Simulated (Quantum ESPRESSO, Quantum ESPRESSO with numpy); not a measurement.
# TlBr: band edges, effective masses and transport, part 5 of 5

Wanted: the gap, valleys, effective masses and constant-relaxation-time transport of TlBr.

Quantum ESPRESSO 7.5; DFT LDA, scalar-relativistic, plane waves, PseudoDojo norm-conserving pseudopotentials.

So far. Step 6 (Bands along a path): On this path the gap is direct, 1.49 eV, with the valence top at L and the conduction bottom at L. Step 7 (Curvature at the band edges): The refined gap is 1.492 eV, within a few meV of the value on the ground-state mesh. Spin–orbit coupling is left out, and with these heavy atoms it can move the edges and change the masses.

## (8) Boltzmann transport at constant relaxation time

The bands are interpolated by star functions and summed on a fine mesh. With rigid bands and one relaxation time τ, the Seebeck coefficient is free of τ and the conductivities scale with it.

This step: DFT LDA, scalar-relativistic, plane waves, PseudoDojo norm-conserving pseudopotentials (Quantum ESPRESSO with numpy post-processing).

This step gave:

| Item | Value |
| --- | --- |
| hole density-of-states mass at 300 K | 0.784 m_e, all valleys |
| electron density-of-states mass at 300 K | 0.678 m_e, all valleys; rough where light |
| gap used | 1.492 eV |

Rigid bands, constant relaxation time; rows that the mesh does not resolve are left out; x, y and z agree. Transport, by row, the first 40 of 48 rows:

| T (K) | doping (cm^-3, + holes) | mu - E_VBM (eV) | S x (uV/K) | sigma/tau x (1/(Ω m s)) | kappa_e/tau x (W/(m K s)) | S² sigma/tau x (W/(m K² s)) | R_H, B along z (cm³/C) | Lorenz number (1e-8 V²/K²) | conductivity mass (m_e) | minority/majority carriers | mean S with tau ~ 1/DOS (uV/K) |
| --- | --- | --- | --- | --- | --- | --- | --- | --- | --- | --- | --- |
| 300 | -1.00e21 | 1.925 | -25.7 | 7.15e19 | 5.19e14 | 4.72e10 | -0.0057 | 2.42 | 0.394 | 8.00e-35 | -7.9 |
| 300 | -3.00e20 | 1.708 | -48.9 | 2.56e19 | 1.80e14 | 6.13e10 | -0.0203 | 2.34 | 0.33 | 1.20e-30 | -23.8 |
| 300 | -1.00e20 | 1.598 | -91.5 | 9.40e18 | 6.13e13 | 7.87e10 | -0.0619 | 2.17 | 0.3 | 2.50e-28 | -58.1 |
| 300 | -3.00e19 | 1.53 | -165.4 | 2.96e18 | 1.77e13 | 8.09e10 | -0.207 | 1.99 | 0.286 | 1.20e-26 | -122.2 |
| 300 | -1.00e19 | 1.49 | -249.3 | 1.00e18 | 5.71e12 | 6.23e10 | -0.622 | 1.9 | 0.281 | 1.70e-25 | -200.7 |
| 300 | -3.00e18 | 1.454 | -349 | 3.03e17 | 1.69e12 | 3.69e10 | -2.07 | 1.86 | 0.279 | 2.20e-24 | -297.9 |
| 300 | -1.00e18 | 1.424 | -442.5 | 1.01e17 | 5.60e11 | 1.98e10 | -6.23 | 1.85 | 0.279 | 2.10e-23 | -390.6 |
| 300 | -1.00e17 | 1.364 | -640.3 | 1.01e16 | 5.59e10 | 4.15e9 | -62.3 | 1.84 | 0.279 | 2.10e-21 | -588.1 |
| 300 | 1.00e17 | 0.1334 | 658.4 | 8.61e15 | 4.76e10 | 3.73e9 | 62.3 | 1.84 | 0.327 | 2.10e-21 | 604.7 |
| 300 | 1.00e18 | 0.0734 | 460.4 | 8.60e16 | 4.76e11 | 1.82e10 | 6.23 | 1.85 | 0.328 | 2.10e-23 | 406.9 |
| 300 | 3.00e18 | 0.044 | 366.8 | 2.57e17 | 1.43e12 | 3.46e10 | 2.08 | 1.86 | 0.329 | 2.20e-24 | 313.7 |
| 300 | 1.00e19 | 0.0094 | 266.6 | 8.51e17 | 4.82e12 | 6.05e10 | 0.623 | 1.89 | 0.331 | 1.70e-25 | 214.9 |
| 300 | 3.00e19 | -0.0284 | 181.3 | 2.50e18 | 1.47e13 | 8.23e10 | 0.207 | 1.96 | 0.338 | 1.30e-26 | 133.1 |
| 300 | 1.00e20 | -0.0889 | 103.9 | 7.88e18 | 5.05e13 | 8.50e10 | 0.0617 | 2.14 | 0.358 | 3.90e-28 | 63.9 |
| 300 | 3.00e20 | -0.182 | 57.5 | 2.10e19 | 1.46e14 | 6.94e10 | 0.02 | 2.31 | 0.402 | 3.50e-30 | 24.2 |
| 300 | 1.00e21 | -0.3515 | 33 | 5.58e19 | 4.09e14 | 6.07e10 | 0.0053 | 2.44 | 0.505 | 1.50e-33 | 2.9 |
| 600 | -1.00e21 | 1.917 | -51.6 | 7.06e19 | 1.00e15 | 1.88e11 | -0.00569 | 2.37 | 0.399 | 4.30e-18 | -17 |
| 600 | -3.00e20 | 1.696 | -94.5 | 2.50e19 | 3.27e14 | 2.23e11 | -0.0202 | 2.18 | 0.339 | 1.00e-15 | -52 |
| 600 | -1.00e20 | 1.575 | -159.3 | 8.98e18 | 1.08e14 | 2.28e11 | -0.0617 | 2.01 | 0.314 | 3.20e-14 | -111 |
| 600 | -3.00e19 | 1.487 | -249.6 | 2.79e18 | 3.18e13 | 1.74e11 | -0.207 | 1.9 | 0.303 | 5.90e-13 | -197.1 |
| 600 | -1.00e19 | 1.422 | -340 | 9.39e17 | 1.05e13 | 1.09e11 | -0.621 | 1.87 | 0.3 | 6.20e-12 | -285.7 |
| 600 | -3.00e18 | 1.357 | -442.2 | 2.83e17 | 3.14e12 | 5.53e10 | -2.07 | 1.85 | 0.299 | 7.20e-11 | -387.2 |
| 600 | -1.00e18 | 1.299 | -536.4 | 9.44e16 | 1.05e12 | 2.72e10 | -6.21 | 1.85 | 0.299 | 6.60e-10 | -481.2 |
| 600 | -1.00e17 | 1.18 | -734.6 | 9.44e15 | 1.05e11 | 5.10e9 | -62.1 | 1.85 | 0.298 | 6.70e-8 | -679.4 |
| 600 | 1.00e17 | 0.3252 | 756.3 | 7.75e15 | 8.72e10 | 4.43e9 | 62 | 1.87 | 0.363 | 6.70e-8 | 694.7 |
| 600 | 1.00e18 | 0.2059 | 558.1 | 7.75e16 | 8.72e11 | 2.41e10 | 6.2 | 1.88 | 0.364 | 6.60e-10 | 496.5 |
| 600 | 3.00e18 | 0.1485 | 463.8 | 2.32e17 | 2.62e12 | 4.99e10 | 2.07 | 1.88 | 0.364 | 7.30e-11 | 402.4 |
| 600 | 1.00e19 | 0.0841 | 361.4 | 7.70e17 | 8.74e12 | 1.01e11 | 0.619 | 1.89 | 0.366 | 6.30e-12 | 300.3 |
| 600 | 3.00e19 | 0.0213 | 270.5 | 2.28e18 | 2.63e13 | 1.67e11 | 0.206 | 1.92 | 0.37 | 6.20e-13 | 210.3 |
| 600 | 1.00e20 | -0.0605 | 178.8 | 7.31e18 | 8.85e13 | 2.34e11 | 0.0612 | 2.02 | 0.386 | 3.80e-14 | 120.6 |
| 600 | 3.00e20 | -0.1644 | 111.8 | 2.00e19 | 2.63e14 | 2.50e11 | 0.0198 | 2.2 | 0.423 | 1.70e-15 | 55.6 |
| 600 | 1.00e21 | -0.337 | 69.2 | 5.46e19 | 8.04e14 | 2.61e11 | 0.00524 | 2.46 | 0.517 | 1.80e-17 | 10.6 |
| 900 | -1.00e21 | 1.903 | -77.5 | 6.93e19 | 1.44e15 | 4.17e11 | -0.00565 | 2.31 | 0.407 | 2.40e-12 | -28.3 |
| 900 | -3.00e20 | 1.673 | -134.3 | 2.40e19 | 4.55e14 | 4.33e11 | -0.0201 | 2.1 | 0.352 | 1.60e-10 | -80.3 |
| 900 | -1.00e20 | 1.537 | -209.1 | 8.53e18 | 1.51e14 | 3.73e11 | -0.0614 | 1.97 | 0.33 | 2.70e-9 | -152 |
| 900 | -3.00e19 | 1.423 | -304.7 | 2.63e18 | 4.49e13 | 2.44e11 | -0.206 | 1.9 | 0.322 | 3.90e-8 | -245.7 |
| 900 | -1.00e19 | 1.332 | -396.9 | 8.82e17 | 1.49e13 | 1.39e11 | -0.618 | 1.88 | 0.319 | 3.80e-7 | -337.2 |
| 900 | -3.00e18 | 1.236 | -499.7 | 2.65e17 | 4.48e12 | 6.63e10 | -2.06 | 1.87 | 0.319 | 4.40e-6 | -439.8 |
| 900 | -1.00e18 | 1.151 | -594.1 | 8.85e16 | 1.50e12 | 3.12e10 | -6.18 | 1.88 | 0.318 | 4.00e-5 | -534.1 |
| 900 | -1.00e17 | 0.9722 | -785.6 | 8.92e15 | 2.58e11 | 5.51e9 | -61.1 | 3.22 | 0.317 | 0.0039 | -727.6 |

Mean of the diagonal. Seebeck coefficient against p-type doping:

| p-type doping (cm^-3) | 300 K (μV/K) | 600 K (μV/K) | 900 K (μV/K) |
| --- | --- | --- | --- |
| 1.0e17 | 658 | 756 | 810 |
| 1.0e18 | 460 | 558 | 622 |
| 3.0e18 | 367 | 464 | 528 |
| 1.0e19 | 267 | 361 | 425 |
| 3.0e19 | 181 | 270 | 333 |
| 1.0e20 | 104 | 179 | 237 |
| 3.0e20 | 57.5 | 112 | 161 |
| 1.0e21 | 33 | 69.2 | 105 |

Table of density of states by energy, zero at the valence-band maximum; read off at these points:

energy (eV), density of states (states/eV/cell) and a bar:
```
     -1.5       0.81 ############
     -1.4       0.96 ##############
     -1.3       1.22 ##################
     -1.2       1.62 ########################
     -1.1       2.06 ##############################
     -1.0       1.81 ##########################
     -0.9       1.48 ######################
     -0.8       1.39 ####################
     -0.7       1.35 ####################
     -0.6       1.20 #################
     -0.5       0.71 ##########
     -0.4       0.47 #######
     -0.3       0.26 ####
     -0.2       0.18 ###
     -0.1       0.12 ##
      0.0       0.01 
      0.1       0.00 
      0.2       0.00 
      0.3       0.00 
      0.4       0.00 
      0.5       0.00 
      0.6       0.00 
      0.7       0.00 
      0.8       0.00 
      0.9       0.00 
      1.0       0.00 
      1.1       0.00 
      1.2       0.00 
      1.3       0.00 
      1.4       0.00 
      1.5       0.02 
      1.6       0.09 #
      1.7       0.14 ##
      1.8       0.23 ###
      1.9       0.28 ####
      2.0       0.41 ######
      2.1       0.51 #######
      2.2       0.60 #########
      2.3       0.65 ##########
      2.4       0.96 ##############
      2.5       0.88 #############
      2.6       1.01 ###############
      2.7       0.92 #############
      2.8       0.98 ##############
      2.9       1.11 ################
```

Settings: bands on 18×18×18 points, 1247 star functions (5 a point), sums on 108×108×108; no shift of the gap.

The thermal density-of-states mass of electrons, 0.68 mₑ, agrees with 0.66 mₑ from the curvature and the valley count.

## (9) Results

* gap: 1.492 eV, direct
* valence-band maximum: L
* conduction-band minimum: L
* electron masses (mₑ): 0.235, 0.273, 0.273
* electron valleys: 4
* hole masses (mₑ): 0.288, 0.288, 0.309
* hole valleys: 4
* Seebeck coefficient at 300 K, n-type 1e19 cm⁻³ (x, y, z): -249, -249, -249 µV/K
* Seebeck coefficient at 300 K, p-type 1e19 cm⁻³ (x, y, z): 267, 267, 267 µV/K

TlBr has a direct gap of 1.49 eV at this level, from L to L, with conductivity masses of 0.26 mₑ (from the curvature) for electrons and 0.29 mₑ for holes. At 1e20 cm⁻³ and 300 K the power factor over τ is about equal for electrons and holes. Between 1e17 and 1e18 cm⁻³ the Seebeck coefficient of holes falls by 198 µV/K, the (k/e) ln 10 = 198 µV/K a decade of a non-degenerate gas. The Lorenz number goes from 1.84 there (1.86 for one parabolic band at constant τ) to 2.44 at 1e21 cm⁻³, near the degenerate limit of 2.44, in 1e-8 V²/K². Semilocal functionals usually give gaps that are too small, and light masses that are too light along with them. Spin–orbit coupling is left out, which can shift and split bands of the heavier elements.

Wall times in the study that this comes from, which may hold more runs than are used here (Quantum ESPRESSO's pw.x, LDA, TlBr, 2 atoms, cutoff 62 Ry), all on 4 MPI ranks of Arm Neoverse V2, shared host:

| run | k-mesh | dense mesh | runs | wall time |
| --- | --- | --- | --- | --- |
| SCF | 6×6×6 | – | 2 | 4.1 to 4.3 s each |
| cell relaxation | 6×6×6 | – | 1 | 30 s |
| states at fixed density | 18×18×18 | 18×18×18 | 1 | 31 s |
| bands at fixed density | – | – | 2 | 8.9 to 17 s each |

Each time is that of one step. Some steps read the files of earlier runs, which need not all be listed here.

[Launcher and loader lines and one remark on files are left out of these logs.]

[Logs are printed without paths, hosts, clocks, repeated set-up lines and the standing remarks that a program may print on its own settings, such as how far it seeks lower states.]

[Hosts, paths, dates, database ids (printed as entryN), source tags and the programs' standing remarks are cut or masked in the printed files.]
